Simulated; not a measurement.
# Where V_Li puts its levels in the gap of Li2Se (Fm-3m)

Aim: at which Fermi levels does V_Li in Li2Se (Fm-3m) change its charge? The model is a cell of 384 host atoms with 1 Li taken out.

Program: an electronic-structure code. Level of theory: place-levels on PBE runs: charge-transition levels and formation energies with image-charge correction and potential alignment at the atomic sites. Results are calculated unless marked as measured.

## 1. Set-up

The cell holds 383 atoms: 255 Li and 128 Se. Its edges and angles: a = 20.806 Å, b = 20.806 Å, c = 20.806 Å, α = 109.5°, β = 109.5°, γ = 109.5°. It derives from Li2Se (space group Fm-3m). Nearest the centre at fractional (0.500, 0.500, 0.625): Se189 at 2.60 Å, Se373 at 2.60 Å, Se276 at 2.60 Å, Se368 at 2.60 Å, Li357 at 3.00 Å, Li260 at 3.00 Å, Li356 at 3.00 Å, Li173 at 3.00 Å.

Screening for the image-charge correction: ε∞ = 4.40, ε0 = 8.24, computed on the host (DFPT, PBEsol).

The cell's shortest repeat is 20.8 Å.

## 2. Charge states

A transition level is the Fermi level at which two charge states cost the same, so each charge needs its own total energy.

The cell holds 1 electron more than the neutral one, with a uniform background that keeps it neutral on the whole.

One of the inputs; charge, spin and start change from state to state.

File qm1.ideal/input.yaml:

```yaml
crystal:
  lattice:
    - [-6.00612139, 6.00612139, 6.00612139]
    - [6.00612139, -6.00612139, 6.00612139]
    - [6.00612139, 6.00612139, -6.00612139]
  atoms:
    - { symbol: Li, position: [0.0, 0.0, 0.25] }
    - { symbol: Li, position: [0.0, 0.25, 0.0] }
    - { symbol: Li, position: [0.0, 0.5, 0.75] }
    - { symbol: Li, position: [0.0, 0.75, 0.5] }
    - { symbol: Li, position: [0.25, 0.0, 0.0] }
    - { symbol: Li, position: [0.25, 0.25, 0.75] }
    - { symbol: Li, position: [0.25, 0.5, 0.5] }
    - { symbol: Li, position: [0.25, 0.75, 0.25] }
    - { symbol: Li, position: [0.5, 0.0, 0.75] }
    - { symbol: Li, position: [0.5, 0.25, 0.5] }
    - { symbol: Li, position: [0.5, 0.5, 0.25] }
    - { symbol: Li, position: [0.5, 0.75, 0.0] }
    - { symbol: Li, position: [0.75, 0.0, 0.5] }
    - { symbol: Li, position: [0.75, 0.25, 0.25] }
    - { symbol: Li, position: [0.75, 0.5, 0.0] }
    - { symbol: Li, position: [0.75, 0.75, 0.75] }
    - { symbol: Li, position: [0.0, 0.0, 0.75] }
    - { symbol: Li, position: [0.0, 0.25, 0.5] }
    - { symbol: Li, position: [0.0, 0.5, 0.25] }
    - { symbol: Li, position: [0.0, 0.75, 0.0] }
    - { symbol: Li, position: [0.25, 0.0, 0.5] }
    - { symbol: Li, position: [0.25, 0.25, 0.25] }
    - { symbol: Li, position: [0.25, 0.5, 0.0] }
    - { symbol: Li, position: [0.25, 0.75, 0.75] }
    - { symbol: Li, position: [0.5, 0.0, 0.25] }
    - { symbol: Li, position: [0.5, 0.25, 0.0] }
    - { symbol: Li, position: [0.5, 0.5, 0.75] }
    - { symbol: Li, position: [0.5, 0.75, 0.5] }
    - { symbol: Li, position: [0.75, 0.0, 0.0] }
    - { symbol: Li, position: [0.75, 0.25, 0.75] }
    - { symbol: Li, position: [0.75, 0.5, 0.5] }
    - { symbol: Li, position: [0.75, 0.75, 0.25] }
    - { symbol: Se, position: [0.0, 0.0, 0.0] }
    - { symbol: Se, position: [0.0, 0.25, 0.75] }
    - { symbol: Se, position: [0.0, 0.5, 0.5] }
    - { symbol: Se, position: [0.0, 0.75, 0.25] }
    - { symbol: Se, position: [0.25, 0.0, 0.75] }
    - { symbol: Se, position: [0.25, 0.25, 0.5] }
    - { symbol: Se, position: [0.25, 0.5, 0.25] }
    - { symbol: Se, position: [0.25, 0.75, 0.0] }
    - { symbol: Se, position: [0.5, 0.0, 0.5] }
    - { symbol: Se, position: [0.5, 0.25, 0.25] }
    - { symbol: Se, position: [0.5, 0.5, 0.0] }
    - { symbol: Se, position: [0.5, 0.75, 0.75] }
    - { symbol: Se, position: [0.75, 0.0, 0.25] }
    - { symbol: Se, position: [0.75, 0.25, 0.0] }
    - { symbol: Se, position: [0.75, 0.5, 0.75] }
    - { symbol: Se, position: [0.75, 0.75, 0.5] }
  supercell: [2, 2, 2]
  defects: [{ vacancy: 336 }]
total_charge: -1
basis:
  ecutwfc: 420
  xc_grid: 2
hamiltonian:
  xc: pbe
kpoints:
  mp_grid: { grid: [1, 1, 1] }
scf:
  occupations: { method: fermi_dirac, width: 0.01 }
  max_iter: 80
output:
  forces: true
  charged_corrections:
    epsilon: 4.4
    static_epsilon: 8.24
    defect_position: [0.5, 0.5, 0.625]
  eigenvalues: true
checkpoint:
  write: "../qm1.ideal.run"
  compress: false
  write_wavefunctions: false
  write_every: 100000
```

Run with:

```
dft run input.yaml --threads 32 --pin off --max-ram 84787MiB --backend cuda --events-out ev --progress --plain --runs-dir out --max-vram 78GiB
```

The energy is taken again at one point at (¼, ¼, ¼), on the structure that the input names.

The run of this state that the levels use, under PBE:

File qm1.quarter/input.yaml:

```yaml
crystal:
  checkpoint: "../qm1.relax.run"
  host: checkpoint
total_charge: -1
basis:
  ecutwfc: 420
  xc_grid: 2
hamiltonian:
  xc: pbe
kpoints:
  mp_grid: { grid: [1, 1, 1], shift: [0.25, 0.25, 0.25] }
scf:
  occupations: { method: fermi_dirac, width: 0.01 }
  max_iter: 80
output:
  forces: true
  charged_corrections:
    epsilon: 4.4
    static_epsilon: 8.24
    defect_position: [0.5, 0.5, 0.625]
  eigenvalues: true
  eigenstates: { localisation: true }
checkpoint:
  read: "../qm1.relax.run"
  write: "../qm1.quarter.run"
  compress: false
  write_wavefunctions: false
  write_every: 100000
```

First single points under PBE at the zone centre alone; times on 1 × NVIDIA GB200 with 32 threads of Arm Neoverse V2, shared host:

```
charge  moment (μB)  occupations    outcome  time
    −1            0  fermi-dirac  converged   7 s
     0            1  fermi-dirac  converged  16 s
```

Relaxations under PBE at the zone centre alone; times on 1 × NVIDIA GB200 with 32 threads of Arm Neoverse V2, shared host:

```
charge  moment (μB)  occupations        outcome  steps  largest displacement against the far atoms (Å)  time
    −1            0        fixed      converged      4                                            0.20  18 s
     0            1        fixed  not converged      -                                               -  37 s
     0            1  fermi-dirac      converged      4                                            0.18  39 s
```

Single points under PBE at one point at (¼, ¼, ¼); times on 1 × NVIDIA GB200 with 32 threads of Arm Neoverse V2, shared host:

```
charge  moment (μB)  occupations    outcome  time
    −1            0  fermi-dirac  converged  30 s
     0            1  fermi-dirac  converged  69 s
```

Distances (Å) from the ideal centre to the nearest atoms after relaxation with PBE:

```
charge  moment (μB)       1.       2.       3.       4.       5.       6.
    −1            0  Se 2.71  Se 2.71  Se 2.71  Se 2.72  Li 2.81  Li 2.81
     0            1  Se 2.71  Se 2.71  Se 2.71  Se 2.72  Li 2.82  Li 2.82
```

## 3. place-levels, PBE, the zone centre alone

File levels.ideal.yaml:

```yaml
host:
  run: host.ideal.run
states: [qm1.ideal.run, q0_M1.ideal.run]
chemical_potentials:
  Li:
    energy: -204.685469
    dataset: "<sha256 of the dataset>"
```

Run with:

```
dft place-levels levels.ideal.yaml -- --threads 32 --pin off --max-ram 84787MiB
```

Numbers of over 12 decimals in the logs are rounded to 6 here.

Output:

```text
(0/-1) 0.495 eV above the valence edge, 2.486 eV under the conduction edge; its two readings part by 0.000 eV
formation energy of charge 0: +3.202 eV with the Fermi level at the valence edge
formation energy of charge -1: +3.698 eV with the Fermi level at the valence edge
  edges by pbe, gap 2.981 eV; the host is sampled to repeats of 20.81 Å
[... the lines on each state left out ...]
```

Elapsed: 0.43 s, on 32 threads of Arm Neoverse V2, shared host.

Under PBE the gap is 2.98 eV, (0/−1) 0.50 eV.

## 4. Placing the levels, PBE, one point at (¼, ¼, ¼)

A charged cell interacts with its images and the background, and its potential has another zero than the host's. place-levels removes the first by a point-charge model, screened by the static dielectric constant since the ions have relaxed around the charge, and the second by comparing potentials at atoms far from the defect.

The host is a run of the defect-free crystal in the same cutoffs, grids and k-points, so that basis and sampling errors cancel in part in the differences. The host is run in a cell of 48 atoms on a matching mesh. Its band edges are searched through the zone by a band path, so the gap is smaller than, or equal to, that on the mesh. Chemical potentials are energies per atom of Li (bcc), run with the same functional and cutoff.

File levels.quarter.yaml:

```yaml
host:
  run: host.quarter.run
states: [qm1.quarter.run, q0_M1.quarter.run]
geometry_from:
  qm1.quarter.run: qm1.relax.run
  q0_M1.quarter.run: q0_M1.relax_smeared.run
chemical_potentials:
  Li:
    energy: -204.685469
    dataset: "<sha256 of the dataset>"
```

Run with:

```
dft place-levels levels.quarter.yaml -- --threads 32 --pin off --max-ram 84787MiB
```

Output:

```text
(0/-1) 0.127 eV above the valence edge, 2.855 eV under the conduction edge
formation energy of charge 0: +3.060 eV with the Fermi level at the valence edge
formation energy of charge -1: +3.187 eV with the Fermi level at the valence edge
  edges by pbe, gap 2.981 eV; the host is sampled to repeats of 33.98 Å
  the defect's cells are sampled to repeats of 33.98 Å, like sampling
  charge 0: +0.000 eV for its dipole among its images, +0.000 omitted
  states[1] (q0_M1.quarter.run): levels filled in part (TS 0.019 eV): its energy is of no whole electron's
  charge -1: -752718.7942 eV with its correction of +0.148 eV, at epsilon 8.24, aligned at sites: -0.0154 eV, mean over 133 atomic sites at or beyond 10.40 Å from the defect at [0.5000, 0.5000, 0.6250], with +0.000000 for the charge's moments and without [...]
  of states[0] (qm1.quarter.run): how wide its charge is, is not read beside other atoms or cores, and a band state would take no correction. [...]
```

Elapsed: 0.71 s, on 32 threads.

Under PBE the gap is 2.98 eV, (0/−1) 0.13 eV.

Levels between the charges placed, in eV above the valence top:

```
     gap (eV)  (0/−1)
PBE      2.98    0.13
```

Corrections by state:

```
charge  moment (μB)  image terms and alignment (eV)  band filling (eV)  ε used  over the lowest of its charge, as the program ranks them, band filling apart (eV)
     0          1.0                           0.000                  -       -                                                                              0.000
    −1          0.0                           0.148                  -    8.24                                                                              0.000
```

From the program's caveats on the states, each cut to its opening words:

- charge −1: how wide its charge is, is not read beside other atoms or cores, and a band state would take no correction

The host's formation energy from the elements is -1.272 eV per atom; it sets how far the chemical potentials can move.

Limit set by the element alone; other compounds of these elements are not counted. Chemical potentials from the elements' reference states: Li 0.00 eV, Se -3.82 eV. Formation energy by charge state (Li-rich; gap 2.98 eV):

```
charge  at valence top (eV)  at conduction bottom (eV)  correction included (eV)
     0                 3.06                       3.06                      0.00
    −1                 3.19                       0.21                      0.15
```

| Fermi level (eV) | lowest formation energy (eV) |
| --- | --- |
| 0.00 | 3.06 |
| 0.27 | 2.92 |
| 0.54 | 2.65 |
| 0.81 | 2.37 |
| 1.08 | 2.10 |
| 1.35 | 1.83 |
| 1.63 | 1.56 |
| 1.90 | 1.29 |
| 2.17 | 1.02 |
| 2.44 | 0.75 |
| 2.71 | 0.48 |
| 2.98 | 0.21 |

Limit set by the element alone; other compounds of these elements are not counted. Chemical potentials from the elements' reference states: Se 0.00 eV, Li -1.91 eV. Formation energies (Se-rich), with the Fermi level at the valence top and at the conduction bottom (gap 2.98 eV):

```
charge  at valence top (eV)  at conduction bottom (eV)  correction included (eV)
     0                 1.15                       1.15                      0.00
    −1                 1.28                      -1.70                      0.15
```

(Fermi level (eV), lowest formation energy (eV)): (0.00, 1.15), (0.27, 1.01), (0.54, 0.74), (0.81, 0.47), (1.08, 0.20), (1.35, -0.08), (1.63, -0.35), (1.90, -0.62), (2.17, -0.89), (2.44, -1.16), (2.71, -1.43), (2.98, -1.70)

## 5. Side by side

Levels between neighbouring charges, in eV above each run's own valence top:

```
                                       gap (eV)  (0/−1)  GPU time a state at this stage (restarts are quicker than cold starts)
PBE on ideal sites, zone centre alone      2.98    0.50                                                                    11 s
                       PBE, (¼, ¼, ¼)      2.98    0.13                                                                    49 s
```

## 6. What came out

```json
{
 "gap of the host": "2.98 eV (PBE)",
 "level (0/minus 1)": "0.13 eV above the valence top",
 "lowest of the charges placed, just above the valence top (0.02 eV)": "0",
 "lowest of the charges placed, just below the conduction bottom (0.02 eV)": "−1",
 "lowest formation energy at mid-gap of the charges run, Li-rich": "1.70 eV",
 "lowest formation energy at mid-gap of the charges run, Se-rich": "-0.21 eV"
}
```

In words: Of the charges placed (−1 and 0), the lowest changes at 0.13 eV (0/−1) above the valence top, in a gap of 2.98 eV. (0/−1) lies nearer to a band edge than the share of the finite-size correction in it (0.15 eV), and that correction holds for a localised charge alone. (0/−1) lies 0.13 eV from a band edge, less than the doubt on such levels. Charges above 0 and below −1 were not placed, so these runs say nothing of levels that involve them. States placed: 0 at 1 μB; −1 at 0 μB. Other spin states or structures, where not listed, weren't placed. Limits: one k-point off the zone centre stands for the whole zone; PBE makes the gap too small and tends to spread out bound carriers.

[Logs are printed without paths, hosts, clocks, repeated set-up lines and the standing remarks that a program may print on its own settings, such as how far it seeks lower states.]

[Hosts, paths, dates, database ids (printed as entryN), source tags and the programs' standing remarks are cut or masked in the printed files.]

[Where a table of states has a column of steps, it counts the stored structures, which are thinned; the runs took as many ionic steps or more.]

[A defect's name tells the site on which it was built; relaxed atoms can leave that site.]

[For some hosts the program warned that the k-mesh of the response run may be too coarse for force constants and the static dielectric constant; such warnings are not shown here.]
